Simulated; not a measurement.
# Bands by layer and vacuum level of the (001) face of GeAs (8-atom slab), part 3 of 3

Aim: the bands that angle-resolved photoemission would see on the (001) face of GeAs (8-atom slab), and the vacuum level.

DFT, LDA, plane-wave PAW, default files, scalar-relativistic.

So far, work function, upper face (eV): step 3 (relaxing the atoms) 4.53.

### 4. Bands by layer (continued)

Share of each shell in the spectrum's area (%), by photon energy:

```csv
shell,21.2 eV,100 eV,1486.7 eV,5950 eV
Ge 4s,0.0,1.3,5.6,23.7
Ge 4p,26.4,0.5,3.6,5.8
Ge 3d,0.0,95.7,76.1,26.8
As 4s,0.1,1.6,7.1,30.7
As 4p,73.5,0.9,7.5,12.9
```

Cross sections used, in Mb an electron:

```csv
shell,21.2 eV,100 eV,1486.7 eV,5950 eV
Ge 4s,0.0022,0.047,7.4e-4,4.3e-5
Ge 4p,0.73,0.016,3.6e-4,8.9e-6
Ge 3d,-,0.77,0.0019,1.0e-5
As 4s,0.0061,0.057,9.1e-4,5.4e-5
As 4p,1.3,0.021,5.2e-4,1.3e-5
```

Regions along c: top from 14.6 to 19.8 Å, middle from 10.1 to 12.7 Å, bottom from 3.0 to 8.7 Å.

States with weight above 0.08 nearest the zero at M of the zone, within the window kept, -8.0 to 2.5 eV (levels that the program groups as degenerate share a row):

```csv
E (eV),"weight, total","weight, top","weight, middle","weight, bottom"
-6.78,1.00,0.39,0.28,0.01
-6.32,2.00,0.70,0.35,0.02
-5.53,2.00,0.31,0.50,0.55
-4.61,2.00,0.66,0.23,0.76
-4.05,2.00,0.28,0.39,0.68
-2.43,1.00,0.22,0.29,0.06
-2.15,1.00,0.24,0.30,0.21
-0.98,1.00,0.34,0.20,0.23
0.02,1.00,0.09,0.08,0.73
2.07,1.00,0.38,0.18,0.18
```

States with weight above 0.08 nearest the zero at Γ of the zone, within the window kept, -8.0 to 2.5 eV (levels that the program groups as degenerate share a row):

```csv
E (eV),"weight, total","weight, top","weight, middle","weight, bottom"
-3.78,1.00,0.15,0.36,0.20
-3.23,2.00,0.70,0.34,0.02
-2.94,1.00,0.30,0.18,0.26
-2.46,2.00,0.31,0.50,0.52
-2.40,1.00,0.23,0.13,0.41
-1.62,2.00,0.73,0.21,0.66
-1.13,2.00,0.21,0.37,0.81
-0.95,1.00,0.27,0.18,0.32
0.01,1.00,0.09,0.24,0.45
2.37,1.00,0.43,0.22,0.04
```

States with weight above 0.08 nearest the zero at X of the zone, within the window kept, -8.0 to 2.5 eV (levels that the program groups as degenerate share a row):

```csv
E (eV),"weight, total","weight, top","weight, middle","weight, bottom"
-1.26,1.00,0.13,0.10,0.63
-0.74,1.00,0.11,0.29,0.00
-0.48,1.00,0.61,0.09,0.02
-0.30,1.00,0.18,0.23,0.13
0.31,1.00,0.29,0.18,0.19
0.50,1.00,0.01,0.02,0.94
0.80,1.00,0.46,0.16,0.01
1.16,1.00,0.39,0.11,0.08
1.33,1.00,0.54,0.27,0.04
1.71,1.00,0.20,0.15,0.08
```

The largest force component on a free atom is 0.076 eV/Å, so the geometry isn't quite at rest for these settings. The work function differs by 0.06 eV from that of the relaxation's coarser mesh, a measure of the mesh error. At the Fermi level the DOS is 4.22 states/eV a cell, and on the broadened curves As 4p holds 57 % of the total there.

### 5. Other settings

This step: DFT, LDA, plane-wave PAW, default files, scalar-relativistic; changed: kpoints.mp_grid.grid = [15, 15, 1], scf.convergence.dr2_threshold = 1e-08.

Some settings are changed to see whether the read-outs move.

input.yaml reads:

```yaml
crystal:
  lattice:
    - [3.715, 0.0, 0.0]
    - [0.0, 3.715, 0.0]
    - [0.0, 0.0, 23.249552]
  atoms:
    - { symbol: Ge, position: [1.0, 1.0, 0.6684564979] }
    - { symbol: As, position: [0.5, 0.5, 0.6807551505] }
    - { symbol: Ge, position: [0.5, 0.5, 0.5717345418] }
    - { symbol: As, position: [1.0, 1.0, 0.5574006829] }
    - { symbol: Ge, position: [1.0, 1.0, 0.448075387] }
    - { symbol: As, position: [0.5, 0.5, 0.426502842] }
    - { symbol: Ge, position: [0.5, 0.5, 0.322653615] }
    - { symbol: As, position: [1.0, 1.0, 0.30108107] }
kpoints:
  mp_grid: { grid: [15, 15, 1] }
scf:
  occupations: { method: fermi_dirac, width: 0.05 }
  n_extra_bands: 10
  convergence: { dr2_threshold: 1.0e-08 }
hamiltonian:
  xc: lda
  pseudopotentials: { kind: paw }
output:
  forces: true
  write_potential: true
  volumetric_format: []
  dos:
    projected: true
    de: 0.05
    e_range: [-30, 12]
    method: { smearing: { sigma: 0.15, scheme: gaussian } }
efield:
  axis: 3
  dipole_correction: true
```

Command:

```
$ dft run input.yaml --threads 4 --pin off --max-ram 14336MiB --backend cpu --events-out ev --progress --plain --runs-dir out
```

Numbers of over 12 decimals in the logs are rounded to 6 here.

The program printed:

```text
[...]
Crystal: 8 atoms, lattice volume = 320.872 Å³
Basis set: ecut = 420 eV, 6293 PW (Γ)
Bands: 68, of which v1, the nominal top of the filled ones, is band 58 counted from 1 (57 counted from 0)
Symmetry: 8 space group operations
[...]
k-points: 36 of 225
[...]
SCF iter   1: F=—  HF=-35955.917730 eV  |F-HF|=—  |Δ(HF+E_count)|=         —  Δρ=3.59e-3  dr2=1.59e-1  ethr=1.77e-3  p=0.059 e·Å  D=3.30e-2 V/Å  ΔV_dip=-0.77 eV  dr2_dipole=8.19e-2  V_vac-E_F(+/−)=4.75/5.52 eV  ⟨swp⟩=7.4  Hψ=9295  notcnv=0  defer=15
[...]
SCF iter   8: F=-35955.896899 eV  HF=-35955.896899 eV  |F-HF|=3.65e-9  |Δ(HF+E_count)|=   3.77e-8  Δρ=1.47e-6  dr2=8.94e-9  ethr=8.62e-12  p=0.076 e·Å  D=4.27e-2 V/Å  ΔV_dip=-0.99 eV  dr2_dipole=1.95e-11  V_vac-E_F(+/−)=4.50/5.49 eV  ⟨swp⟩=17.1  Hψ=19276  notcnv=0
[...]
SCF 1 converged in 8 iterations: F = -35955.896899 eV  dr2 = 8.94e-9
[...]
SCF converged after 8 iterations
Free energy (F): -35955.896899 eV
[...]
Internal energy: -35955.862652 eV  (E = F + TS)
E sigma→0 (E₀):  -35955.879776 eV
Entropy (-TS):   -0.034247 eV (-4.281 meV/atom)
Fermi energy:    2.639998 eV
Dipole field:    D = 0.042694 V/Å  (p = 0.075707 e·Å, saw-weighted, corrected)
Work function:   Φ+ = 4.4974 eV   Φ− = 5.4901 eV
[...]
--- Forces (eV/Å), atoms counted from 1 ---
  atom   1  Ge     0.00000000     0.00000000    -0.06113430
  atom   2  As     0.00000000     0.00000000    -0.07653752
  atom   3  Ge     0.00000000     0.00000000     0.06048395
  atom   4  As    -0.00000000     0.00000000     0.10695634
  atom   5  Ge    -0.00000000     0.00000000    -0.67357532
  atom   6  As     0.00000000     0.00000000     0.90038512
  atom   7  Ge     0.00000000     0.00000000    -0.25776949
  atom   8  As     0.00000000     0.00000000     0.00119869
  max |Σ_I F_I| component: 7.48e-6 eV/Å
--- Band table (eV; the first three rows and the last of 36) ---
  k-point 0: bands = [... 54 lower, 1.0420, 1.0420, 1.5622, 1.5622, 1.7249, 2.6855, 5.0350, 5.4744, ... 6 higher]
  k-point 1: bands = [... 54 lower, 1.0907, 1.2425, 1.6050, 1.6107, 2.1265, 2.6789, 4.9900, 5.3731, ... 6 higher]
  k-point 2: bands = [... 54 lower, 1.2357, 1.4883, 1.7551, 2.1292, 2.4610, 2.8794, 4.8237, 5.1482, ... 6 higher]
  k-point 35: bands = [... 54 lower, -1.3444, -1.1855, 0.2298, 0.5172, 1.6731, 2.6588, 4.7059, 5.3716, ... 6 higher]
```

It took 28 s on 4 threads of Arm Neoverse V2, shared host; peak memory 1 GiB; 1.8 min of CPU time.

Numbers from this step:

- free energy: -35955.8969 eV
- energy at zero smearing: -35955.8798 eV
- smearing term TS: 0.03425 eV
- Fermi energy: 2.640 eV
- share of occupied states in no projected shell: 0.0035 of the occupied states in the window
- DOS at the Fermi level: 4.073 states/eV/cell
- work function, upper face: 4.497 eV
- work function, lower face: 5.49 eV

The DOS has structure finer than the step of the table below, so its rows give means over 1 eV, whole bins alone (the curve runs from -26.9 to 2.73 eV). Peaks (eV: height): total -24.8: 95.6; As 4p -3.2: 2.68, -2.5: 2.67, -0.4: 2.90, 1.3: 1.03; Ge 4p -3.2: 2.01, -2.5: 1.87, 1.3: 2.19, 2.4: 2.39; Ge 4s -11.5: 0.548, -8.3: 2.05, -7.5: 1.64, -6.9: 1.09; As 4s -11.4: 2.54, -7.5: 0.713.

DOS against E, zero at the Fermi level; means over each step; values in states/eV/cell:

```csv
E (eV),total,As 4p,Ge 4p,Ge 4s,As 4s,Ge 3d
-26,0,0,0,0,0,0
-25,36.1,0.0143,0.00173,1.5e-4,0.00680,36.1
-24,3.89,0.00148,1.3e-4,9.1e-6,6.6e-4,3.89
-23,0,0,0,0,0,0
-22,0,0,0,0,0,0
-21,0,0,0,0,0,0
-20,0,0,0,0,0,0
-19,0,0,0,0,0,0
-18,0,0,0,0,0,0
-17,0,0,0,0,0,0
-16,0,0,0,0,0,0
-15,0,0,3.3e-6,2.4e-5,3.0e-5,0
-14,0.434,0.0253,0.0543,0.148,0.205,0
-13,1.27,0.0979,0.229,0.336,0.600,3.2e-4
-12,2.44,0.150,0.502,0.440,1.34,0.00180
-11,2.98,0.0958,0.555,0.327,2.00,0.00362
-10,0.924,0.0492,0.151,0.0643,0.657,8.0e-4
-9,1.77,0.572,0.0652,0.998,0.133,7.1e-4
-8,2.90,0.773,0.172,1.55,0.397,0.00111
-7,2.02,0.470,0.141,0.939,0.458,9.0e-4
-6,1.16,0.368,0.244,0.318,0.228,4.0e-4
-5,2.03,0.899,0.786,0.205,0.129,7.1e-4
-4,3.18,1.58,1.27,0.191,0.113,0.00157
-3,4.36,2.29,1.67,0.220,0.130,0.00227
-2,4.30,2.36,1.52,0.224,0.142,0.00241
-1,4.09,2.27,1.29,0.322,0.149,0.00209
0,3.57,2.13,0.890,0.362,0.114,0.00180
1,3.00,1.00,1.36,0.352,0.181,9.4e-4
2,3.28,0.725,1.95,0.170,0.264,6.1e-4
```

Simulated valence spectra by photon energy, shown to 13 eV, since a deeper line would dwarf them at some energies; the 100 % can be that line's tail at the edge; this run's widths, added to any smearing of the DOS itself: Gaussian 0.35 eV, Lorentzian 0.1 eV plus 0.05 an eV of depth. Table of intensity by binding energy, zero at the Fermi level; values in % of the maximum within 13 eV:

```csv
binding energy (eV),21.2 eV,40.8 eV,900 eV,1486.7 eV,8047.8 eV
-1,1.97,2.65,4.37,3.51,1.51
0,44.6,40.5,50.3,50.6,26.8
1,83.4,82.6,89.3,89.3,46.5
2,97.1,98.6,97.5,96.1,46.3
3,91.7,89.2,93.7,92.5,44.1
4,69.0,71.1,73.6,72.4,36.3
5,38.5,43.3,48.5,48.1,27.9
6,20.1,34.6,42.8,44.2,35.3
7,17.0,42.6,59.6,64.1,59.7
8,23.7,58.5,78.6,84.7,78.0
9,18.0,45.6,57.7,60.5,53.4
10,5.68,21.3,40.9,43.5,43.7
11,5.93,52.8,83.9,91.2,92.5
12,-,49.1,74.7,79.3,77.0
```

Spectra as before, but with a recipe of its own (widths, and in some runs the light), which changes peak heights and what is resolved: Gaussian 0.35 eV, Lorentzian 0.1 eV plus 0.05 times the binding energy, unpolarised light, analyser at 60°, emission 0° from the normal, Fermi edge at 20 K; some photon energies differ too.

Side by side:

```csv
quantity,this run,base run,difference
"work function, upper face (eV)",4.4973,4.4787,0.0186
"work function, lower face (eV)",5.49,5.4875,0.00250
DOS at the Fermi level (states/eV/cell),4.073,4.2179,-0.145
```

The work function move by 0.02 eV at most against the base run, so this change doesn't matter for them.

### 6. What came out

```yaml
work_function: 4.48 eV (other face 5.49 eV)
```

In words: The Fermi level of the (001) face of GeAs (8-atom slab) lies 4.48 eV (other face 5.49 eV) below the vacuum. No level with weight over 0.3 between −3.0 and 2.5 eV at the labelled points has over 60 % of its weight in the top region and under 6 % in the middle, the test used here for a surface state; levels near these limits can still be surface states of a thicker slab. At 21.2 eV the valence spectrum has its highest listed peaks within 10.8 eV at 2.4 eV (As 4p) and 8.4 eV (As 4p). At 1486.7 eV the valence spectrum has its highest listed peaks within 13 eV at 1.4 eV (As 4p), 2.4 eV (As 4p), 7.5 eV (Ge 4s), 8.4 eV (Ge 4s) and 11.4 eV (As 4s), and the deeper Ge 3d line at 24.8 eV is higher still (without the spin–orbit splitting that a measurement shows). The shell named is the one with most of the intensity, cross sections included, not always the one with most states there. In the main run, from 1486.7 eV towards hard X-rays the As 4s share grows by 24 points, as its cross section falls more slowly with photon energy than those of the shells it gains on. Semilocal functionals put filled localised shells such as Ge 3d too near the top of the filled states. Small or evenly spaced maxima in the DOS and spectra can be ripples of the k-mesh or the slab's few quantum-well levels. The slab's own atoms span 8.8 Å, so bulk bands appear as a few quantum-well levels, and states of the two faces can mix.

[Logs are printed without paths, hosts, clocks, repeated set-up lines and the standing remarks that a program may print on its own settings, such as how far it seeks lower states.]

[Hosts, paths, dates, database ids (printed as entryN), source tags and the programs' standing remarks are cut or masked in the printed files.]

[Maps of the electrostatic potential energy from the program leave out the sawtooth potential of an applied field or a dipole correction, so their vacuum need not be flat; work functions include it.]
